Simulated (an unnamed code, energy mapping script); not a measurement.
## MnAu: energy mapping under PBE

How strongly do the moments of MnAu couple under PBE? The plan is to run several orders and fit a Heisenberg model.

Main program and level: unnamed code; PBE; plane waves, collinear spin, no spin–orbit coupling.

In doubt: warnings of the run leave room for a lower electronic state (step 3), so energies may not be the lowest and differences between runs may mislead.

## 1. Starting point

Symmetry: Pm-3m, No. 221, cubic system. Conventional cell: a = 3.208 Å, b = 3.208 Å, c = 3.208 Å, α = 90.00°, β = 90.00°, γ = 90.00°. Mn has 8 Au at 2.78 Å nearest. Nearest to Au lie 8 Mn at 2.78 Å. Farther neighbours are not listed.

The cell comes from a database of computed structures, and need not be the one that the compound takes in experiment.

No correction acts on the open shell here, which makes this the cheap baseline.

## 2. A first run with parallel moments

One run in the crystal's own cell, under PBE with U = 3.6 eV on Mn d, ortho-atomic projectors, shows which elements keep a moment. Transition or f elements with 0.3 μB or more enter the spin model; moments induced on other atoms do not.

input.yaml reads:

```yaml
crystal:
  lattice:
    - [3.20775807, 0.0, 0.0]
    - [0.0, 3.20775807, 0.0]
    - [0.0, 0.0, 3.20775807]
  atoms:
    - { symbol: Mn, position: [0.5, 0.5, 0.5], spin: 3.5 }
    - { symbol: Au, position: [0.0, 0.0, 0.0] }
magnetization:
  spin_polarized: true
kpoints:
  mp_grid: { grid: [12, 12, 12] }
hamiltonian:
  xc: pbe
  hubbard:
    sites: [{ species: Mn, l: d, u_eff: 3.6 }]
    projectors: ortho-atomic
scf:
  occupations: { method: fermi_dirac, width: 0.1 }
output:
  eigenvalues: true
```

Launch:

```console
dft run input.yaml --threads 4 --pin off --max-ram 8192MiB --backend cpu --events-out ev --progress --plain --runs-dir out
```

Numbers of over 12 decimals in the logs are rounded to 6 here.

The log of the run:

```text
Engine: dft, aarch64-unknown-linux-gnu
Pseudopotentials: kind: paw
Pseudopotential: Mn, paw, valence charge 15, recommended cutoff 420 eV (normal), Mn.paw
Pseudopotential: Au, paw, valence charge 19, recommended cutoff 420 eV (normal), Au.paw
Functional definition: PBE
  parameter kappa = 0.804
  parameter beta = 0.066725
  exchange = pbe_x(kappa = kappa, mu = beta*pi^2/3)
  correlation = pbe_c(beta = beta)
Crystal: 2 atoms, lattice volume = 33.007 Å³
Basis set: ecut = 420 eV, 619 PW (Γ)
Bands: 23, of which v1, the nominal top of the filled ones, is band 17 counted from 1 (16 counted from 0)
Symmetry: 48 space group operations
Space group: Pm-3m (ITA 221), of the structure as read, at distance tolerance 3.2e-5 Å
Magnetic group: BNS 221.92 (UNI 1594), of the structure as read, at distance tolerance 3.2e-5 Å
k-points: 84 of 1728
Non-local potential: Mn, projectors of the file, l = 0: 3, l = 1: 2, l = 2: 3, l = 3: 1
Non-local potential: Au, projectors of the file, l = 0: 3, l = 1: 2, l = 2: 2, l = 3: 1
PAW form: soft (Blöchl's): semilocal exchange-correlation on the pseudo side does not see the compensation charge
PAW one-centre angular grid: Mn, 590 points (default); XC on 64 Gauss nodes
PAW one-centre angular grid: Au, 590 points (default); XC on 64 Gauss nodes
Initial density: superposition of atomic densities (chi_scale 0.1, normalization cell, long waves kept (reshape's long-wave potential 0.00 eV rms))
Starting moments: Σ|m| = 3.5 μB on 1 of 2 sites
Initial wavefunctions: pseudopotential atomic-orbital guess
Functional: x = pbe(κ = 0.804, μ = 0.219515), c = pbe(β = 0.066725)
SCF iter   1: F=—  HF=-17062.451144 eV  |F-HF|=—  |Δ(HF+E_count)|=         —  Δρ=5.28e-1 (↑2.48e-1 ↓5.28e-1)  dr2=2.60e2  dr2_m=8.89e0  M=0.756 μB ∫|m|=0.779 μB  β_m=0.30  ethr=3.10e-3  ⟨swp⟩=4.1  Hψ=14033  notcnv=0
preconditioner: auto → none  [metal: Δε(μ)=0.027 eV  Ē_g=8.966 eV  σ=0.100 eV  W_gap=0.07  n_scr=6 (ndim 8)  ℏωp=27.4 eV  f_vac=0.000  D(μ)=3.26/eV (n_scr^D=32)  sad-step TF]
SCF iter   2: F=—  HF=-17047.984035 eV  |F-HF|=—  |Δ(HF+E_count)|=    1.45e1  Δρ=1.69e-1 (↑8.74e-2 ↓1.69e-1)  dr2=1.28e1  dr2_m=1.05e0  M=3.896 μB ∫|m|=3.946 μB  β_m=1.00  ethr=3.10e-3  ⟨swp⟩=4.0  Hψ=11217  notcnv=0  defer=17
SCF iter   3: F=—  HF=-17046.205902 eV  |F-HF|=—  |Δ(HF+E_count)|=    1.78e0  Δρ=8.59e-2 (↑2.53e-2 ↓8.59e-2)  dr2=2.38e0  dr2_m=4.99e-1  M=4.314 μB ∫|m|=4.438 μB  β_m=1.00  ethr=3.10e-3  ⟨swp⟩=3.5  Hψ=9833  notcnv=0  defer=43
SCF iter   4: F=—  HF=-17046.146065 eV  |F-HF|=—  |Δ(HF+E_count)|=   5.98e-2  Δρ=3.24e-2 (↑1.31e-2 ↓3.24e-2)  dr2=5.64e-1  dr2_m=5.35e-2  M=4.400 μB ∫|m|=4.548 μB  β_m=0.30  ethr=3.10e-3  ⟨swp⟩=2.8  Hψ=7727  notcnv=0  defer=27
Mixer restart at iter 4: flushing history
[...]
iter 12 met the thresholds in force, and the SCF goes on: an eigenvalue changes by 0.56 meV, over its tolerance of 0.50 meV (output.eigenvalues, Limitations)
SCF iter  12: F=-17047.105739 eV  HF=-17047.105739 eV  |F-HF|=8.57e-9  |Δ(HF+E_count)|=   6.12e-8  Δρ=3.28e-6 (↑2.87e-6 ↓3.28e-6)  dr2=1.10e-8  dr2_m=5.58e-10  M=4.566 μB ∫|m|=4.704 μB  β_m=1.00  ethr=8.21e-11  ⟨swp⟩=1.0  Hψ=10576  notcnv=0
Mixer restart at iter 12: flushing history
SCF iter  13: F=-17047.105739 eV  HF=-17047.105739 eV  |F-HF|=8.73e-8  |Δ(HF+E_count)|=   2.00e-8  Δρ=1.01e-5 (↑1.01e-5 ↓6.12e-6)  dr2=8.72e-8  dr2_m=1.66e-9  M=4.566 μB ∫|m|=4.704 μB  ethr=3.22e-11  ⟨swp⟩=1.1  Hψ=11268  notcnv=0
SCF 1 converged in 13 iterations: F = -17047.105739 eV  dr2 = 8.72e-8
[...]
the search or the solves at the SCF's close seem to have found levels that the self-consistency loop had missed (the run counts 1). By its estimate they hold under 1e-12 electrons; where the run keeps them, the occupations were computed again with them
SCF converged after 13 iterations
an eigenvalue changed by more than its tolerance at an iteration that met the thresholds in force, so the SCF went on 2 times, its first undamped step at iteration 12: the last check found none over its tolerance
Magnetization: 4.5656 μB (19.2828 up, 14.7172 down)
Absolute magnetization: 4.7055 μB (∫|ρ↑−ρ↓|, with the PAW one-centre terms)
Spin contamination: 0.1521 ħ² per cell (⟨S²⟩ above its minimum at these occupations)
Per-site moments (μB) at R_I (Å): [(4.362450, 1.145925), (0.076046, 1.145925)]
Free energy (F): -17047.105739 eV
Harris-Foulkes:  -17047.105739 eV  (|F-HF|=8.73e-8)
Internal energy: -17047.078674 eV  (E = F + TS)
E sigma→0 (E₀):  -17047.092207 eV
Entropy (-TS):   -0.027065 eV (-13.532 meV/atom)
Fermi energy:    17.912124 eV
--- Per-component energies (eV) ---
  E_band       = -489.757266
  E_kinetic    = 903.210367
  E_local      = -3706.934859  (includes V_loc(G=0)·N_el)
  E_nonlocal   = 322.599977
  E_hartree    = 1542.186833
  E_xc         = -340.376554
  E_vxc        = -418.939624  (∫ρ·V_xc dr)
  E_hubbard    = 0.809990  (on-site DFT+U / exact-exchange correction)
  E_vhub       = -8.099703  (the Hubbard potential's part of the band-sum identity)
  E_paw        = -11010.768518  (= ΣΔE_a)
  E_vpaw       = -665.962815  (= ΣTr[D̂ρ^β])
  E_aug_tail   = 0.001464  (compensation charges beyond the density's cutoff)
  E_ewald      = -4757.807373
  E_smearing   = -0.027065  (= −TS)
  E_closure    = -0.000000  (closes the sum)
  Σ components = -17047.105739   (vs F -17047.105739, Δ=0.00e0)
--- Band table (eV; the first three rows and the last of 168) ---
  k-point 0 ↑: bands = [... 13 lower, 12.2605, 13.7067, 13.7067, 14.7368, 14.7368, 14.7368, 23.5701, 23.5701, ... 2 higher]
  k-point 1 ↑: bands = [... 13 lower, 12.2942, 13.6489, 13.7317, 14.6200, 14.6200, 14.6966, 22.7627, 23.8225, ... 2 higher]
  k-point 2 ↑: bands = [... 13 lower, 12.3921, 13.4800, 13.8053, 14.3151, 14.3151, 14.5808, 21.1214, 24.5322, ... 2 higher]
  k-point 83 ↓: bands = [... 13 lower, 17.3646, 17.3646, 17.3646, 20.7148, 21.2251, 21.2251, 24.6001, 24.6001, ... 2 higher]
Occupation matrices written to <dir>
```

Elapsed: 3.9 s, on 4 threads of Arm Neoverse V1, shared host; peak memory 0.42 GiB; 14 s of CPU time.

In the SCF lines HF is the Harris–Foulkes energy and dr2 the Hartree energy of the density residual, in eV; the loop may stop once dr2 is under the threshold and the program's other checks hold. Hψ counts applications of the Hamiltonian.

Spin moment in the sphere by atom:

| atom | spin moment in the sphere (μB) |
| --- | --- |
| Mn1 | 4.36 |
| Au2 | 0.08 |

The run ends ferromagnetic; Mn carries the moments.

## 3. Run 1 (parallel; cell A, 4 atoms)

The parallel order is the zero of energy for this cell and mesh.

input.yaml reads:

```yaml
crystal:
  lattice:
    - [3.20775807, 0.0, 0.0]
    - [0.0, 3.20775807, 0.0]
    - [0.0, 0.0, 6.41551614]
  atoms:
    - { symbol: Mn, position: [0.5, 0.5, 0.25], spin: 3.5 }
    - { symbol: Mn, position: [0.5, 0.5, 0.75], spin: 3.5 }
    - { symbol: Au, position: [0.0, 0.0, 0.0] }
    - { symbol: Au, position: [0.0, 0.0, 0.5] }
magnetization:
  spin_polarized: true
kpoints:
  mp_grid: { grid: [12, 12, 6] }
hamiltonian:
  xc: pbe
scf:
  occupations: { method: fermi_dirac, width: 0.1 }
output:
  eigenvalues: true
  write_density: true
  write_potential: true
  elf: true
  volumetric_format: npy
```

The log of the run:

```text
[...]
Crystal: 4 atoms, lattice volume = 66.014 Å³
Basis set: ecut = 420 eV, 1261 PW (Γ)
Bands: 45, of which v1, the nominal top of the filled ones, is band 34 counted from 1 (33 counted from 0)
Symmetry: 32 space group operations
[...]
k-points: 112 of 864
[...]
Starting moments: Σ|m| = 7 μB on 2 of 4 sites
[...]
SCF iter   1: F=—  HF=-34104.558508 eV  |F-HF|=—  |Δ(HF+E_count)|=         —  Δρ=1.89e-1 (↑1.68e-1 ↓1.89e-1)  dr2=1.22e2  dr2_m=2.69e-1  M=7.024 μB ∫|m|=7.059 μB  β_m=0.30  ethr=3.10e-3  ⟨swp⟩=5.6  Hψ=32166  notcnv=0  defer=41
[...]
spin=Collinear: Kerker preconditioning applied to the charge; magnetization (m = ρ↑ − ρ↓) channel mixes plain (no charge-response kernel on spin).
SCF iter   2: F=—  HF=-34098.606445 eV  |F-HF|=—  |Δ(HF+E_count)|=    5.95e0  Δρ=6.47e-2 (↑6.47e-2 ↓4.96e-2)  dr2=1.24e1  dr2_m=5.09e-1  M=7.764 μB ∫|m|=7.897 μB  β_m=0.35  ethr=3.10e-3  ⟨swp⟩=3.7  Hψ=23543  notcnv=0  defer=291
[...]
SCF iter  12: F=-34096.357430 eV  HF=-34096.357430 eV  |F-HF|=2.99e-9  |Δ(HF+E_count)|=   2.98e-9  Δρ=1.43e-6 (↑9.18e-7 ↓1.43e-6)  dr2=4.10e-9  dr2_m=8.10e-11  M=8.224 μB ∫|m|=8.523 μB  ethr=2.32e-11  ⟨swp⟩=8.1  Hψ=37795  notcnv=0
SCF 1 converged in 12 iterations: F = -34096.357430 eV  dr2 = 4.10e-9
[...]
WARN: an SCF from antiferromagnetic starting moments (-3.96, 3.96, 0.00, 0.00 Bohr magnetons, atom by atom) was not made, by what the run has read of turns of its moments that order reads lower: the deck asks for what bars it, or types moments that do (magnetization.spin_polarized, in the input reference, names some of the keys), or the run goes by scf.lower_state_search: light, the default, which as a rule tries one only behind a close that has lost an order of both signs, or on which an open d or half-filled 4f shell of a PAW file has lost a moment that was set nearer to Hund's than to what is left; [rest of the remark cut]
SCF converged after 12 iterations
Magnetization: 8.2239 μB (38.1119 up, 29.8881 down)
Absolute magnetization: 8.5250 μB (∫|ρ↑−ρ↓|, with the PAW one-centre terms)
[...]
Per-site moments (μB) at R_I (Å): [(3.924597, 1.145925), (3.924597, 1.145925), (0.096301, 1.145925), (0.096301, 1.145925)]
Free energy (F): -34096.357430 eV
[...]
Internal energy: -34096.277804 eV  (E = F + TS)
E sigma→0 (E₀):  -34096.317617 eV
Entropy (-TS):   -0.079626 eV (-19.906 meV/atom)
Fermi energy:    17.459717 eV
[...]
--- Band table (eV; the first three rows and the last of 224) ---
  k-point 0 ↑: bands = [... 30 lower, 14.7509, 15.0461, 15.0461, 15.2528, 15.2554, 15.9371, 15.9371, 15.9371, ... 7 higher]
  k-point 1 ↑: bands = [... 30 lower, 14.8147, 14.9939, 15.0666, 15.2812, 15.3156, 15.8356, 15.8356, 15.9002, ... 7 higher]
  k-point 2 ↑: bands = [... 30 lower, 14.9976, 14.9976, 15.1222, 15.2613, 15.4637, 15.5801, 15.5801, 15.7953, ... 7 higher]
  k-point 111 ↓: bands = [... 30 lower, 16.4753, 16.4753, 19.0957, 19.0957, 19.6514, 19.6514, 21.1300, 21.1300, ... 7 higher]
```

Elapsed: 14 s, on 4 threads; peak memory 0.72 GiB.

Spin moment in the sphere by atom:

| atom | spin moment in the sphere (μB) |
| --- | --- |
| Mn1 | 3.92 |
| Mn2 | 3.92 |
| Au3 | 0.10 |
| Au4 | 0.10 |

The run ends ferromagnetic.

Spin density in the ac plane at fractional y = 0.000, with atoms of Au within 0.2 Å of it.

Values in e/Å³, 24 rows by 14 columns, each cell a mean:
```
 0.051  0.060  0.058  0.031  0.001 -0.010 -0.012 -0.013 -0.012 -0.009  0.005  0.036  0.060  0.059
 0.055  0.057  0.043  0.015 -0.005 -0.010 -0.010 -0.010 -0.010 -0.009 -0.002  0.019  0.047  0.057
 0.027  0.022  0.010 -0.002 -0.007 -0.006 -0.004 -0.004 -0.005 -0.007 -0.007 -0.001  0.012  0.023
-0.005 -0.006 -0.008 -0.008 -0.005  0.001  0.005  0.006  0.004 -0.001 -0.005 -0.008 -0.008 -0.006
-0.012 -0.012 -0.010 -0.007 -0.001  0.007  0.013  0.015  0.013  0.006 -0.002 -0.007 -0.011 -0.012
-0.013 -0.013 -0.010 -0.005  0.002  0.011  0.018  0.021  0.018  0.009  0.000 -0.006 -0.011 -0.013
-0.013 -0.012 -0.010 -0.006  0.000  0.009  0.015  0.018  0.015  0.007 -0.001 -0.007 -0.011 -0.012
-0.009 -0.009 -0.009 -0.008 -0.003  0.003  0.008  0.009  0.007  0.001 -0.004 -0.008 -0.009 -0.009
 0.017  0.013  0.003 -0.005 -0.007 -0.005 -0.003 -0.002 -0.003 -0.006 -0.007 -0.004  0.005  0.014
 0.050  0.049  0.033  0.009 -0.006 -0.009 -0.009 -0.008 -0.009 -0.009 -0.004  0.012  0.037  0.050
 0.054  0.062  0.057  0.028 -0.001 -0.010 -0.012 -0.012 -0.012 -0.009  0.004  0.033  0.060  0.061
 0.045  0.053  0.057  0.035  0.003 -0.010 -0.013 -0.013 -0.013 -0.009  0.008  0.040  0.058  0.051
 0.051  0.059  0.059  0.032  0.001 -0.010 -0.012 -0.013 -0.012 -0.009  0.006  0.037  0.061  0.058
 0.055  0.056  0.042  0.014 -0.005 -0.010 -0.010 -0.010 -0.010 -0.009 -0.002  0.019  0.046  0.057
 0.026  0.021  0.009 -0.003 -0.007 -0.006 -0.004 -0.003 -0.004 -0.007 -0.007 -0.001  0.011  0.022
-0.003 -0.005 -0.007 -0.008 -0.005  0.000  0.004  0.005  0.003 -0.001 -0.006 -0.008 -0.007 -0.004
-0.012 -0.012 -0.010 -0.007  0.000  0.008  0.014  0.016  0.013  0.006 -0.002 -0.007 -0.011 -0.012
-0.013 -0.013 -0.010 -0.005  0.002  0.011  0.018  0.021  0.018  0.009  0.000 -0.006 -0.011 -0.013
-0.013 -0.012 -0.010 -0.006  0.001  0.009  0.016  0.018  0.015  0.007 -0.001 -0.007 -0.011 -0.012
-0.007 -0.008 -0.009 -0.008 -0.004  0.002  0.007  0.008  0.006  0.001 -0.005 -0.008 -0.009 -0.008
 0.014  0.010  0.001 -0.005 -0.007 -0.005 -0.002 -0.001 -0.002 -0.005 -0.007 -0.005  0.003  0.011
 0.051  0.050  0.034  0.009 -0.006 -0.009 -0.009 -0.009 -0.009 -0.009 -0.004  0.013  0.038  0.051
 0.054  0.062  0.057  0.028 -0.001 -0.010 -0.012 -0.012 -0.012 -0.009  0.004  0.034  0.060  0.061
 0.045  0.053  0.057  0.035  0.003 -0.010 -0.013 -0.013 -0.013 -0.009  0.008  0.040  0.057  0.051
```
Columns run along a (3.2 Å), rows up along c (6.4 Å). Atoms in or near the plane, at fractional coordinates: Au at (0.00, 0.00), Au at (0.00, 0.50).

ELF in the ac plane at fractional y = 0.000, with atoms of Au within 0.2 Å of it. It is the smooth field of the valence electrons, not physical close to the nuclei.

Ten even steps from '0' (0.18) to '9' (0.78), each cell a mean:
```
88764310000134678
76553211001123556
54432111111112344
22211111001111122
11111110000111111
00001100000011000
00011100000011100
11111111001111111
44322111111112234
66543211001123456
87654211001124567
99765310000135679
98764310000134678
66543211001123456
54432111111112344
22211111001111122
00111110000111110
00001100000011000
00011100000011100
21111111001111111
44322111111112234
66543211001123456
87654211001124567
99765310000135679
```
Columns run along a (3.2 Å), rows up along c (6.4 Å). Atoms in or near the plane, at fractional coordinates: Au at (0.00, 0.00), Au at (0.00, 0.50).

(Part 1 of 3 ends here.)

[Logs and program files are shortened in this print: banners, set-up blocks, solver, clock and traceback lines can be left out without a mark of their own.]

[Logs are printed without paths, hosts, clocks, repeated set-up lines and the standing remarks that a program may print on its own settings, such as how far it seeks lower states.]

[Hosts, paths, dates, database ids (printed as entryN), source tags and the programs' standing remarks are cut or masked in the printed files.]

[Where a cell is said to come from a database of computed structures, the database is the Materials Project.]
